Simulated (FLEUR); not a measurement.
# Magnetic state of NdClO from several starts, part 3 of 3

A self-consistent run ends on one state, which hangs on the start. Several orders of NdClO are started in FLEUR and their energies compared.

FLEUR MaX-R8.1; PBE with U = 6.7 eV, J = 0.7 eV on Nd f; all-electron FLAPW, Dirac cores, scalar-relativistic bands.

So far, largest spin moment in the muffin-tin sphere (μB): step 2 (start 1: ferro ++) 3; step 3 (run 2 (antiferro +-)) 3.00.

## (5) Spin–orbit coupling, moments along [001]

Level of this step: PBE with U = 6.7 eV, J = 0.7 eV on Nd f; all-electron FLAPW, Dirac cores, scalar-relativistic bands with spin-orbit coupling (FLEUR).

Spin–orbit coupling ties the spins to the lattice and lets orbital moments form.

A new self-consistent run of the start antiferro +-, with the moments along z. Here n_mmp_mat seeds f states of whole m by Hund's three rules.

inp.xml reads:

```
<?xml version="1.0" encoding="UTF-8" standalone="no"?>
<fleurInput fleurInputVersion="0.39">
   <comment>
      NdClO
   </comment>
   <calculationSetup>
      <cutoffs Kmax="3.85" Gmax="11.6" GmaxXC="11.6" numbands="174"/>
      <scfLoop itmax="130" minDistance="0.0001" maxIterBroyd="15" imix="Anderson" alpha="0.05" precondParam="0.0" spinf="2.0" sdNocoIR="T"/>
      <coreElectrons ctail="T" frcor="F" kcrel="0" coretail_lmax="0"/>
      <xcFunctional name="pbe" relativisticCorrections="F"/>
      <magnetism jspins="2"/>
      <soc l_soc="T" theta="0.0" phi="0.0" spav="F"/>
      <expertModes spex="0" secvar="F"/>
      <geometryOptimization l_f="F" forcealpha="1.0" forcemix="BFGS" epsdisp="0.00001" epsforce="0.00001"/>
      <ldaU l_linMix="F" mixParam="0.05" spinf="1.0"/>
   </calculationSetup>
   <cell>
      <bzIntegration valenceElectrons="54.0" mode="hist" fermiSmearingEnergy="0.00293995">
         <kPointListSelection listName="default-1"/>
         <xi:include xmlns:xi="http://www.w3.org/2001/XInclude" href="kpts.xml"> </xi:include>
      </bzIntegration>
      <xi:include xmlns:xi="http://www.w3.org/2001/XInclude" href="sym.xml"> </xi:include>
      <bulkLattice scale="1.0">
         <bravaisMatrix>
            <row-1>    7.5929195686427988     0.0000000000000000     0.0000000000000000</row-1>
            <row-2>    0.0000000000000000     7.5929195686427988     0.0000000000000000</row-2>
            <row-3>    0.0000000000000000     0.0000000000000000    12.8161225770371985</row-3>
         </bravaisMatrix>
      </bulkLattice>
   </cell>
   <atomSpecies>
      <species name="Neodymium 3.001" element="Nd" atomicNumber="60">
         <mtSphere radius="2.77" gridPoints="915" logIncrement="0.014"/>
         <atomicCutoffs lmax="10" lnonsphr="8"/>
         <electronConfig flipSpins="F">
            <coreConfig>(1s1/2) (2s1/2) (2p1/2) (2p3/2) (3s1/2) (3p1/2) (3p3/2) (4s1/2) (3d3/2) (3d5/2) (4p1/2) (4p3/2) (4d3/2) (4d5/2)</coreConfig>
            <valenceConfig>(5s1/2) (5p1/2) (5p3/2) (6s1/2) (4f5/2) (4f7/2)</valenceConfig>
            <stateOccupation state="(4f5/2)" spinUp="1.2147857142857" spinDown="0.4995"/>
            <stateOccupation state="(4f7/2)" spinUp="2.2857142857143" spinDown="0.0"/>
         </electronConfig>
         <energyParameters s="6" p="6" d="5" f="4"/>
         <ldaU l="3" U="6.7" J="0.7" l_amf="F"/>
         <lo type="SCLO" l="0" n="5" eDeriv="0"/>
         <lo type="SCLO" l="1" n="5" eDeriv="0"/>
      </species>
      <species name="Neodymium -3.001" element="Nd" atomicNumber="60">
         <mtSphere radius="2.77" gridPoints="915" logIncrement="0.014"/>
         <atomicCutoffs lmax="10" lnonsphr="8"/>
         <electronConfig flipSpins="F">
            <coreConfig>(1s1/2) (2s1/2) (2p1/2) (2p3/2) (3s1/2) (3p1/2) (3p3/2) (4s1/2) (3d3/2) (3d5/2) (4p1/2) (4p3/2) (4d3/2) (4d5/2)</coreConfig>
            <valenceConfig>(5s1/2) (5p1/2) (5p3/2) (6s1/2) (4f5/2) (4f7/2)</valenceConfig>
            <stateOccupation state="(4f5/2)" spinUp="0.4995" spinDown="1.2147857142857"/>
            <stateOccupation state="(4f7/2)" spinUp="0.0" spinDown="2.2857142857143"/>
         </electronConfig>
         <energyParameters s="6" p="6" d="5" f="4"/>
         <ldaU l="3" U="6.7" J="0.7" l_amf="F"/>
         <lo type="SCLO" l="0" n="5" eDeriv="0"/>
         <lo type="SCLO" l="1" n="5" eDeriv="0"/>
      </species>
      <species name="Chlorine (Cl)" element="Cl" atomicNumber="17">
         <mtSphere radius="2.8" gridPoints="925" logIncrement="0.013"/>
         <atomicCutoffs lmax="10" lnonsphr="8"/>
         <electronConfig flipSpins="F">
            <coreConfig>(1s1/2) (2s1/2) (2p1/2) (2p3/2)</coreConfig>
            <valenceConfig>(3s1/2) (3p1/2) (3p3/2)</valenceConfig>
            <stateOccupation state="(3p1/2)" spinUp="0.833333" spinDown="0.833333"/>
            <stateOccupation state="(3p3/2)" spinUp="1.666667" spinDown="1.666667"/>
         </electronConfig>
         <energyParameters s="3" p="3" d="3" f="4"/>
      </species>
      <species name="Oxygen (O)" element="O" atomicNumber="8">
         <mtSphere radius="1.56" gridPoints="517" logIncrement="0.021"/>
         <atomicCutoffs lmax="6" lnonsphr="4"/>
         <electronConfig flipSpins="F">
            <coreConfig>(1s1/2)</coreConfig>
            <valenceConfig>(2s1/2) (2p1/2) (2p3/2)</valenceConfig>
            <stateOccupation state="(2p1/2)" spinUp="0.666667" spinDown="0.666667"/>
            <stateOccupation state="(2p3/2)" spinUp="1.333333" spinDown="1.333333"/>
         </electronConfig>
         <energyParameters s="2" p="2" d="3" f="4"/>
      </species>
   </atomSpecies>
   <atomGroups>
      <atomGroup species="Neodymium 3.001">
         <relPos label="                   1">.0000000000 1.000/2.000 .1800000000</relPos>
         <force calculate="T" relaxXYZ="TTT"/>
      </atomGroup>
      <atomGroup species="Neodymium -3.001">
         <relPos label="                   2">1.000/2.000 .0000000000 -.1800000000</relPos>
         <force calculate="T" relaxXYZ="TTT"/>
      </atomGroup>
      <atomGroup species="Chlorine (Cl)">
         <relPos label="                   3">.0000000000 1.000/2.000 -9.000/25.000</relPos>
         <force calculate="T" relaxXYZ="TTT"/>
      </atomGroup>
      <atomGroup species="Chlorine (Cl)">
         <relPos label="                   4">1.000/2.000 .0000000000 9.000/25.000</relPos>
         <force calculate="T" relaxXYZ="TTT"/>
      </atomGroup>
      <atomGroup species="Oxygen (O)">
         <relPos label="                   5">.0000000000 .0000000000 .0000000000</relPos>
         <relPos label="                   6">1.000/2.000 1.000/2.000 .0000000000</relPos>
         <force calculate="T" relaxXYZ="TTT"/>
      </atomGroup>
   </atomGroups>
   <output dos="F" band="F" slice="F">
      <bandDOS minEnergy="-.5*Htr" maxEnergy="0.5*Htr" sigma="0.015" storeEVData="T"/>
      <plotting iplot="0" polar="F">
         <plot TwoD="T" vec1="  1.0  0.0  0.0" vec2="  0.0  1.0  0.0" vec3="  0.0  0.0  1.0" zero="  0.0  0.0  0.0" file="plot"/>
      </plotting>
      <moessbauerParams electricFieldGradient="F" isomerShift="F" coreHyperfine="F" valenceHyperfine="F"/>
   </output>
</fleurInput>
```

crystal.txt reads:

```
NdClO
&input film=F cartesian=F /
4.01800000000  0.00000000000  0.00000000000
0.00000000000  4.01800000000  0.00000000000
0.00000000000  0.00000000000  6.78200000000
1.8897261246
1.0 1.0 1.0

6
60 0.00000000000  0.50000000000  0.18000000000 : 3.001
60 0.50000000000  0.00000000000  0.82000000000 : -3.001
17 0.00000000000  0.50000000000  0.64000000000
17 0.50000000000  0.00000000000  0.36000000000
8 0.00000000000  0.00000000000  0.00000000000
8 0.50000000000  0.50000000000  0.00000000000

&soc 0.0000000 0.0000000 /
&kpt div1=6 div2=6 div3=6 gamma=T /
```

On the command line:

```
$ OMP_NUM_THREADS=1 inpgen -f crystal.txt > inpgen.log  # inp.xml is then edited as shown
$ OMP_NUM_THREADS=1 mpirun -n 4 fleur_MPI > fleur.log
```

Output:

```text
[banner, memory and clock lines left out]
Welcome to FLEUR        (www.flapw.de)
      MaX-Release 8.1          (www.max-centre.eu)

 ========== k-point set info ==========
 Selected k-point list: default-1
 k-point list type: mesh
 0 x 0 x 0
 Number of k points: 68

 [... set-up left out ...]
 Iteration:     1   Distance:      27.43968688 me/bohr^3
 Iteration:     2   Distance:      23.48646295 me/bohr^3
 Iteration:     3   Distance:      11.55146771 me/bohr^3
 Iteration:     4   Distance:      10.41058165 me/bohr^3
 Iteration:     5   Distance:       4.25044054 me/bohr^3
 Iteration:     6   Distance:       3.54460524 me/bohr^3
 Iteration:     7   Distance:       1.19212359 me/bohr^3
 Iteration:     8   Distance:       0.90156062 me/bohr^3
 Iteration:     9   Distance:       0.17690386 me/bohr^3
 Iteration:    10   Distance:       0.13315289 me/bohr^3
[... 24 iterations left out ...]
 Iteration:    35   Distance:       0.00028254 me/bohr^3
 Iteration:    36   Distance:       0.00019783 me/bohr^3
 Iteration:    37   Distance:       0.00015395 me/bohr^3
 Iteration:    38   Distance:       0.00012947 me/bohr^3
 Iteration:    39   Distance:       0.00014367 me/bohr^3
 Iteration:    40   Distance:       0.00014345 me/bohr^3
 Iteration:    41   Distance:       0.00011660 me/bohr^3
 Iteration:    42   Distance:       0.00011577 me/bohr^3
 Iteration:    43   Distance:       0.00010163 me/bohr^3
 Iteration:    44   Distance:       0.00009083 me/bohr^3

 ********************************************************************
 Run finished successfully
 Stop message:
   all done
 ********************************************************************

--- out.xml (last complete iteration) ---
<iteration numberForCurrentRun="   44" overallNumber="   44">
         [... left out ...]
         <bandgap value="3.4773100167" units="eV"/>
         <sumValenceSingleParticleEnergies value="-5.2616898610" units="Htr"/>
         <FermiEnergy value="0.2535265309" units="Htr"/>
         [... left out ...]
         <magneticMomentsInMTSpheres units="muBohr">
            <globalMagMoment atomType="1" vec="0.00000   0.00000   3.00182"/>
            <globalMagMoment atomType="2" vec="0.00000   0.00000  -3.00182"/>
            <globalMagMoment atomType="3" vec="0.00000   0.00000   0.00196"/>
            <globalMagMoment atomType="4" vec="0.00000   0.00000  -0.00196"/>
            <globalMagMoment atomType="5" vec="0.00000   0.00000   0.00000"/>
         </magneticMomentsInMTSpheres>
         <orbitalMomentsInMTSpheres units="muBohr">
            <globalMagMoment atomType="1" vec="0.00000   0.00000  -5.88465"/>
            <globalMagMoment atomType="2" vec="0.00000   0.00000   5.88465"/>
            <globalMagMoment atomType="3" vec="0.00000   0.00000  -0.00598"/>
            <globalMagMoment atomType="4" vec="0.00000   0.00000   0.00598"/>
            <globalMagMoment atomType="5" vec="0.00000   0.00000   0.00000"/>
         </orbitalMomentsInMTSpheres>
         [... left out ...]
         <totalEnergy value="   -20334.1440901762" units="Htr">
            <sumOfEigenvalues value="   -12468.0937448572">
               <coreElectrons value="-12462.8320549962"/>
               <valenceElectrons value="-5.2616898610"/>
            </sumOfEigenvalues>
         [... left out ...]
            <freeEnergy value="-20334.1440901762"/>
            <extrapolationTo0K value="-20334.1440901762"/>
         </totalEnergy>
         [... left out ...]
         <ldaUDensityMatrixConvergence>
            <distance spin="1" distance="0.000004"/>
            <distance spin="2" distance="0.000004"/>
         </ldaUDensityMatrixConvergence>
         <densityConvergence units="me/bohr^3">
            <chargeDensity spin="1" distance="0.0000617036"/>
            <chargeDensity spin="2" distance="0.0000624969"/>
            <overallChargeDensity distance="0.0000908264"/>
            <spinDensity distance="0.0000847170"/>
         </densityConvergence>
      </iteration>
```

Elapsed: 15 min, on 4 MPI ranks of AMD EPYC 9R45, shared host; peak memory 1.1 GiB; 61 min of CPU time.

Spin moment in the muffin-tin sphere by atom:

```tsv
atom	spin moment in the muffin-tin sphere (μB)
Nd1	3.00
Nd2	-3.00
Cl3	0.00
Cl4	0.00
O5	0.00
O6	0.00
```

Numbers from this step:

| Item | Value |
| --- | --- |
| free energy | -553320.2488 eV |
| program's band gap on this mesh (in a metal only a level spacing) | 3.477 eV |
| magnetization | 0 μB |
| final state | antiferromagnetic |
| orbital moment along the spin | -5.885 μB |

Orbital moment in the sphere, along the spin axis by atom:

```tsv
atom	orbital moment in the sphere, along the spin axis (μB)
Nd1	-5.88
Nd2	5.88
Cl3	-0.01
Cl4	0.01
O5	0.00
O6	0.00
```

## (6) Results

```
lowest state found                                                          : antiferromagnetic (typed antiferro +-)
largest site spin moment                                                    : 3.00 μB
next finished state                                                         : ferromagnetic, 0.409 meV a seeded atom higher
orbital moment on the atom of largest spin, along its spin (spin–orbit run) : -5.88 μB
spin plus orbital moment                                                    : Nd 2.88 μB
```

In words: The lowest state found is antiferromagnetic, reached from the start antiferro +-, with moments up to 3.00 μB. The two lowest states lie so close that the mesh, the functional or spin–orbit coupling could swap them. The orbital moment is antiparallel to the spin, as Hund's third rule has it for a shell under half filled. The f shell was seeded by Hund's rules, so the run need not end in the lowest state; crystal-field states that mix several m can carry less. Only 2 starts were tried; other patterns of signs, canted and longer-period orders were not. Open f shells have many stationary orbital fillings, so the state need not be the lowest, and spin-only moments miss the orbital part.

[Logs and program files are shortened in this print: banners, set-up blocks, solver, clock and traceback lines can be left out without a mark of their own.]

[Logs are printed without paths, hosts, clocks, repeated set-up lines and the standing remarks that a program may print on its own settings, such as how far it seeks lower states.]

[Hosts, paths, dates, database ids (printed as entryN), source tags and the programs' standing remarks are cut or masked in the printed files.]

[Where a cell is said to come from a database of computed structures, the database is the Materials Project.]
